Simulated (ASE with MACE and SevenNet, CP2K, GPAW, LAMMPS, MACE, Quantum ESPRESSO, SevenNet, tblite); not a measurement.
**Machine-learned potentials runs on amorphous Ge (66 atoms)**

How do the settings of machine-learned potentials change the result for amorphous Ge (66 atoms)? A plane-wave run serves as the yardstick.

Method: the method is named at each step, in ASE with MACE and SevenNet.

## (1) Starting point

The cell holds 66 atoms: 66 Ge. Cell: a = 11.531 Å, b = 11.531 Å, c = 11.531 Å, α = 90.0°, β = 90.0°, γ = 90.0°. 66 atoms (66 Ge) placed at random at 5.19 g/cm³, melted at 3500 K for 10 ps at fixed volume with the Tersoff potential (Tersoff, Phys. Rev. B 39, 5566 (1989)). Quenched from 3500 K to 300 K at 5 K/ps and fixed volume, held 5 ps, then minimised at fixed cell.

The yardstick, on the same geometry:

```
method                 : Kohn-Sham DFT, PBE, SSSP efficiency 1.3.0 pseudopotentials, plane waves (Quantum ESPRESSO 7.5); sssp-pbe-1.3.0-efficiency, cutoffs 45/360 Ry, Γ point
r.m.s. force component : 0.2244 eV/Å
longest force          : 0.7198 eV/Å
pressure               : 2.938 GPa
time                   : 15 min on 1 thread of Arm Neoverse V1, shared host
CPU time               : 15 min
```

## (2) MACE MP-0b3 medium potential

Method: machine-learned interatomic potential MACE MP-0b3 medium, trained on PBE(+U) plane-wave data.

Contents of run.py:

```python
import numpy as np
from ase.io import read
import mlip  # loads the published weights by name

atoms = read("structure.xyz")
atoms.calc = mlip.calc("mace-mp-0b3-medium")
energy = atoms.get_potential_energy()
forces = atoms.get_forces()
print(f"energy {energy:.6f} eV")
print("forces (eV/A)")
for i, (a, f) in enumerate(zip(atoms, forces)):
    print(f"{i:4d} {a.symbol:2s} {f[0]:10.5f} {f[1]:10.5f} {f[2]:10.5f}")
stress = -atoms.get_stress(voigt=False) * 160.21766
print("stress (GPa, compression positive)")
for row in stress:
    print(" ".join(f"{x:10.4f}" for x in row))
```

Contents of structure.xyz:

```xyz
66
Lattice="11.53150 0.00000 0.00000 0.00000 11.53150 0.00000 0.00000 0.00000 11.53150" Properties=species:S:1:pos:R:3 pbc="T T T"
Ge 0.69558 5.01574 7.07976
Ge 11.18521 7.18966 7.45638
Ge 0.03909 0.47960 10.35563
Ge 2.56841 4.52081 4.31670
Ge 2.16700 10.46645 11.08558
Ge 6.99362 2.19191 10.51950
Ge 8.19613 5.61849 9.86508
Ge 3.54859 2.10796 4.22676
Ge 4.25708 11.39185 0.60690
Ge 0.44281 11.46992 2.54316
Ge 6.38949 9.77133 9.57311
Ge 5.93100 5.22308 1.86707
Ge 6.56534 4.02034 8.90970
Ge 5.39628 0.38561 10.03656
Ge 8.83959 7.24466 8.13697
Ge 6.55946 2.85762 1.32808
Ge 10.63458 7.04990 3.77161
Ge 3.73252 1.09987 8.30983
Ge 10.71380 3.39015 5.76713
Ge 6.78802 3.07637 6.62819
Ge 0.63089 3.55747 9.02870
Ge 3.39706 8.25379 7.03375
Ge 8.59224 2.16504 2.59366
Ge 6.91971 8.85412 0.30558
Ge 5.76021 5.28754 5.99453
Ge 4.06854 6.64145 10.48432
Ge 0.60909 1.75556 0.90799
Ge 3.34944 8.45674 2.90986
Ge 9.34478 11.24955 2.86950
Ge 4.36052 1.93879 1.87318
Ge 9.01279 2.09550 7.39838
Ge 8.40566 3.47859 4.67810
Ge 10.42678 9.86405 10.34664
Ge 1.40800 9.40198 1.63759
Ge 10.27514 10.75128 5.22342
Ge 5.02808 1.42921 6.15494
Ge 10.53426 3.42785 1.66653
Ge 3.02160 3.13703 9.61335
Ge 11.03311 7.88870 1.56044
Ge 5.35857 9.68185 2.01421
Ge 0.00923 4.66392 3.72963
Ge 1.86683 0.30927 4.50040
Ge 10.26684 4.36421 10.78149
Ge 2.36903 9.35989 5.05414
Ge 9.25357 9.48270 0.94870
Ge 7.15749 7.28802 6.43954
Ge 0.01822 8.61657 5.44102
Ge 0.25646 6.28317 11.40673
Ge 0.16928 1.09411 6.00641
Ge 3.60728 5.97608 2.60335
Ge 3.24773 5.69137 6.56154
Ge 5.69218 9.04427 7.23498
Ge 9.48016 2.08455 9.86370
Ge 0.40533 7.99583 9.64068
Ge 8.66396 9.66017 8.71851
Ge 8.59131 11.24460 6.85513
[... 6 atom lines left out ...]
Ge 2.51168 5.49234 0.49908
Ge 7.23094 9.95607 3.66091
Ge 1.12963 1.11683 8.23326
Ge 6.44184 6.55796 11.41238
```

The run is started by

```sh
$ OMP_NUM_THREADS=1 python run.py > output.txt
```

The log of the run:

```text
energy -293.321418 eV
forces (eV/A)
   0 Ge    0.03583   -0.08524   -0.31972
   1 Ge   -0.06983    0.13903   -0.09179
   2 Ge   -0.04253    0.15176   -0.00291
   3 Ge   -0.18395   -0.07345    0.09284
   4 Ge    0.16396    0.21791   -0.26301
   5 Ge    0.23143    0.03356    0.01562
   6 Ge    0.03382   -0.18089    0.21640
   7 Ge    0.03252    0.13737    0.03284
   8 Ge   -0.04841   -0.02688    0.12629
   9 Ge   -0.14997   -0.00968    0.07267
  10 Ge   -0.01364   -0.12837   -0.09096
  11 Ge   -0.30759   -0.00010   -0.15758
  12 Ge    0.13690    0.05288    0.04383
  13 Ge    0.00461    0.01421   -0.10100
  14 Ge    0.26046    0.05140    0.03972
  15 Ge    0.07151    0.00557    0.01492
  16 Ge   -0.17769   -0.25601    0.34829
  17 Ge   -0.27361   -0.08985   -0.03263
  18 Ge    0.11620    0.11826   -0.00551
  19 Ge    0.02704   -0.01383   -0.15781
  20 Ge   -0.09911   -0.19311    0.28772
  21 Ge   -0.17828   -0.03875   -0.01613
  22 Ge   -0.03532   -0.29107    0.00410
  23 Ge    0.04143    0.04288    0.02914
[...]
58 Ge    0.25420    0.02073    0.12163
  59 Ge    0.05377    0.12668   -0.43123
  60 Ge    0.15690    0.11145    0.00644
  61 Ge   -0.25476    0.05952   -0.14386
  62 Ge   -0.04210    0.07800    0.03378
  63 Ge   -0.06919    0.12273   -0.13970
  64 Ge    0.39668    0.06263    0.33449
  65 Ge   -0.04661   -0.14044   -0.13919
stress (GPa, compression positive)
    1.0845     0.7204    -0.0309
    0.7204     1.2493     0.0562
   -0.0309     0.0562     1.9309
```

Banners, paths, timers and routine set-up lines are dropped from the logs unmarked, and long logs keep their key lines alone; longer cuts are marked.

Compared with the plane-wave run:

| Property | Result |
| --- | --- |
| r.m.s. force component | 0.1547 eV/Å |
| r.m.s. difference of force components | 182.2 meV/Å |
| longest difference of force vectors | 610.7 meV/Å |
| force difference over r.m.s. force | 81.2 % |
| slope of forces against the reference's | 0.4079 |
| correlation of force components | 0.5918 |
| pressure | 1.422 GPa |
| pressure difference | -1.517 GPa |

Local excerpt of 10 atoms (numbers count through the whole input) about Ge38, which bears the longest force; x, y, z are measured from there.

```
atom      x      y      z  distance (Å)  bonds      Fx      Fy  Fz (eV/Å)
Ge38   0.00   0.00   0.00          0.00      4  -0.279  -0.525     -0.165
Ge60   1.28   1.82  -0.83          2.37      4   0.054   0.127     -0.431
Ge61  -0.35  -0.12   2.41          2.44      4   0.157   0.111      0.006
Ge21  -2.39   0.42  -0.58          2.50      4  -0.099  -0.193      0.288
Ge18   0.71  -2.04  -1.30          2.52      4  -0.274  -0.090     -0.033
Ge65  -1.89  -2.02  -1.38          3.09      4   0.397   0.063      0.334
Ge63  -0.51   2.36   2.42          3.41      4  -0.042   0.078      0.034
Ge14   2.37  -2.75   0.42          3.66      4   0.005   0.014     -0.101
Ge13   3.54   0.88  -0.70          3.72      4   0.137   0.053      0.044
Ge26   1.05   3.50   0.87          3.76      4   0.089   0.324      0.190
```

Atoms are counted from 1 here, from 0 in the log.

Forces lie 81 % from the reference's.

## (3) MACE MPA-0 medium potential

Method: machine-learned interatomic potential MACE MPA-0 medium, trained on PBE(+U) plane-wave data.

Changes to run.py since step 2:

```diff
@@ -5,3 +5,3 @@
 atoms = read("structure.xyz")
-atoms.calc = mlip.calc("mace-mp-0b3-medium")
+atoms.calc = mlip.calc("mace-mpa-0-medium")
 energy = atoms.get_potential_energy()
```

structure.xyz is that of step 2.

The log of the run:

```text
energy -291.751420 eV
forces (eV/A)
   0 Ge   -0.10265   -0.20273   -0.14677
   1 Ge   -0.17277    0.14954   -0.11873
   2 Ge    0.02370    0.05749    0.07008
   3 Ge   -0.09023   -0.04518    0.16069
   4 Ge    0.32573    0.16000   -0.10613
   5 Ge    0.28363   -0.04123   -0.11169
   6 Ge   -0.02088   -0.05983    0.13124
   7 Ge    0.06297    0.18947    0.07422
   8 Ge   -0.04372    0.01070    0.13179
   9 Ge    0.06801   -0.09870    0.05565
  10 Ge    0.11651   -0.16896   -0.24149
  11 Ge   -0.25431   -0.12291   -0.21020
  12 Ge    0.19698   -0.02044    0.24913
  13 Ge   -0.06221    0.04189   -0.12522
  14 Ge    0.21438    0.13412    0.15816
  15 Ge   -0.08409    0.14041    0.06092
  16 Ge   -0.14631   -0.22310    0.51329
  17 Ge   -0.35940   -0.00615   -0.06256
  18 Ge   -0.11100    0.18489    0.08217
  19 Ge    0.12910    0.04213   -0.17245
  20 Ge   -0.00839   -0.07521    0.30190
  21 Ge   -0.10861    0.07449    0.10667
  22 Ge    0.03939   -0.32992    0.00260
  23 Ge   -0.11166    0.05583    0.05448
[...]
58 Ge    0.17250   -0.00741   -0.22429
  59 Ge    0.04288    0.27590   -0.58440
  60 Ge    0.17053    0.22795   -0.03648
  61 Ge   -0.16271    0.06286    0.12891
  62 Ge   -0.19639    0.10874    0.08272
  63 Ge   -0.24199    0.14717   -0.17557
  64 Ge    0.37261    0.23718    0.31884
  65 Ge   -0.05340   -0.27468   -0.12440
stress (GPa, compression positive)
    2.1231     1.1528    -0.0606
    1.1528     2.1687    -0.1217
   -0.0606    -0.1217     3.2948
```

Numbers from this run, and their distance from the reference:

```yaml
r_m_s_force_component: 0.1829 eV/Å
r_m_s_difference_of_force_components: 157.9 meV/Å
longest_difference_of_force_vectors: 514.4 meV/Å
force_difference_over_r_m_s_force: 70.38 %
slope_of_forces_against_the_reference_s: 0.5844
correlation_of_force_components: 0.7171
pressure: 2.529 GPa
pressure_difference: -0.4094 GPa
```

Against the first run (81 %), the force difference from the reference is 70 %.

## (4) SevenNet 0 potential

Method: machine-learned interatomic potential SevenNet 0, trained on PBE(+U) plane-wave data.

Changes to run.py since step 3:

```diff
@@ -5,3 +5,3 @@
 atoms = read("structure.xyz")
-atoms.calc = mlip.calc("mace-mpa-0-medium")
+atoms.calc = mlip.calc("7net-0")
 energy = atoms.get_potential_energy()
```

structure.xyz is that of step 3.

The log of the run:

```text
energy -294.110474 eV
forces (eV/A)
   0 Ge    0.01551   -0.16447   -0.10046
   1 Ge   -0.00852    0.09690   -0.17701
   2 Ge   -0.04277    0.12965    0.03509
   3 Ge   -0.12936   -0.22041    0.12555
   4 Ge    0.12706   -0.04825   -0.07317
   5 Ge    0.14595    0.02928    0.00102
   6 Ge    0.13131   -0.02737    0.20332
   7 Ge    0.03470    0.32935    0.02212
   8 Ge    0.07262   -0.11484    0.08823
   9 Ge   -0.02303   -0.01259   -0.06352
  10 Ge   -0.10031   -0.26271   -0.08333
  11 Ge   -0.27051   -0.13440   -0.28346
  12 Ge    0.15353    0.00594    0.19684
  13 Ge   -0.04855    0.06652   -0.11115
  14 Ge    0.10250   -0.09327    0.13153
  15 Ge    0.07485    0.05773   -0.01251
  16 Ge   -0.11264   -0.29695    0.41701
  17 Ge   -0.23478   -0.16064   -0.09993
  18 Ge    0.03495    0.11382   -0.04178
  19 Ge    0.03177   -0.01842   -0.12829
  20 Ge   -0.11306    0.01423    0.03665
  21 Ge   -0.28657   -0.22795    0.01900
  22 Ge   -0.07031   -0.33714    0.07867
  23 Ge    0.05009    0.11635    0.05944
[...]
58 Ge    0.38041    0.02363    0.04064
  59 Ge   -0.02303    0.28508   -0.33797
  60 Ge   -0.10046    0.18464    0.04253
  61 Ge   -0.13185    0.02504   -0.08489
  62 Ge   -0.04636   -0.04193   -0.01914
  63 Ge   -0.11053    0.01994   -0.05158
  64 Ge    0.46160    0.05379    0.31196
  65 Ge    0.05445   -0.21685   -0.09537
stress (GPa, compression positive)
    2.0769     0.6544     0.0578
    0.6544     2.0802     0.0264
    0.0578     0.0264     2.7563
```

Numbers from this run, and their distance from the reference:

```yaml
r_m_s_force_component: 0.1554 eV/Å
r_m_s_difference_of_force_components: 192 meV/Å
longest_difference_of_force_vectors: 538.2 meV/Å
force_difference_over_r_m_s_force: 85.57 %
slope_of_forces_against_the_reference_s: 0.3739
correlation_of_force_components: 0.5397
pressure: 2.304 GPa
pressure_difference: -0.6338 GPa
```

Against the first run (81 %), the force difference from the reference is 86 %.

## (5) The ladder

Differences are against the plane-wave reference, forces as r.m.s. over components; share is that over the reference's r.m.s. force, slope the least-squares factor from reference forces to these. Total energies of different programs have different zeros and aren't compared.

```
                         run  Δ force, r.m.s. (meV/Å)  share (%)  slope  Δ pressure (GPa)  cores  CPU time  memory (GiB)
                   reference                        -          -      -                 -      1    15 min           4.3
MACE MP-0b3 medium potential                      182       81.2  0.408             -1.52      1         -             -
 MACE MPA-0 medium potential                      158       70.4  0.584            -0.409      1         -             -
        SevenNet 0 potential                      192       85.6  0.374            -0.634      1         -             -
```

CPU time is summed over cores on a shared host, where runs went side by side, so it is rough. Memory under MPI is the largest rank's times the ranks.

## (6) Summary of results

- nearest in forces: MACE MPA-0 medium potential, 70 %

In words: Machine-learned potentials differ by 70 % (MACE MPA-0 medium potential) to 86 % (SevenNet 0 potential); they were trained on other programs' data. Among those trained on PBE data the slope goes as low as 0.37, with a correlation of 0.54, so directions differ as well as sizes. The reference's pressure holds the uncorrected Pulay stress of its 45 Ry basis, so small pressure differences, and their order, may be the reference's own error. Machine-learned potentials mimic data converged in k, so the reference's own k-point error enters their differences. The quench rate of 5 K/ps is many orders above laboratory rates, so the cell is likely richer in defects and strain than a real sample. The network of bonds at the start is that of the classical potential that made the cell, and needn't be the one that DFT or experiment would give. The reference's pressure of 2.9 GPa belongs to a cell and atoms that aren't relaxed at this level. The electronic-structure runs sample only Γ, in a cell whose shortest periodic width is 12 Å, which is coarse for a cell with partly filled levels.

[Also dropped from logs without a mark: logging warnings of Python, and SIESTA's first energy breakdown and zero terms.]

[Logs are printed without paths, hosts, clocks, repeated set-up lines and the standing remarks that a program may print on its own settings, such as how far it seeks lower states.]

[Hosts, paths, dates, database ids (printed as entryN), source tags and the programs' standing remarks are cut or masked in the printed files.]
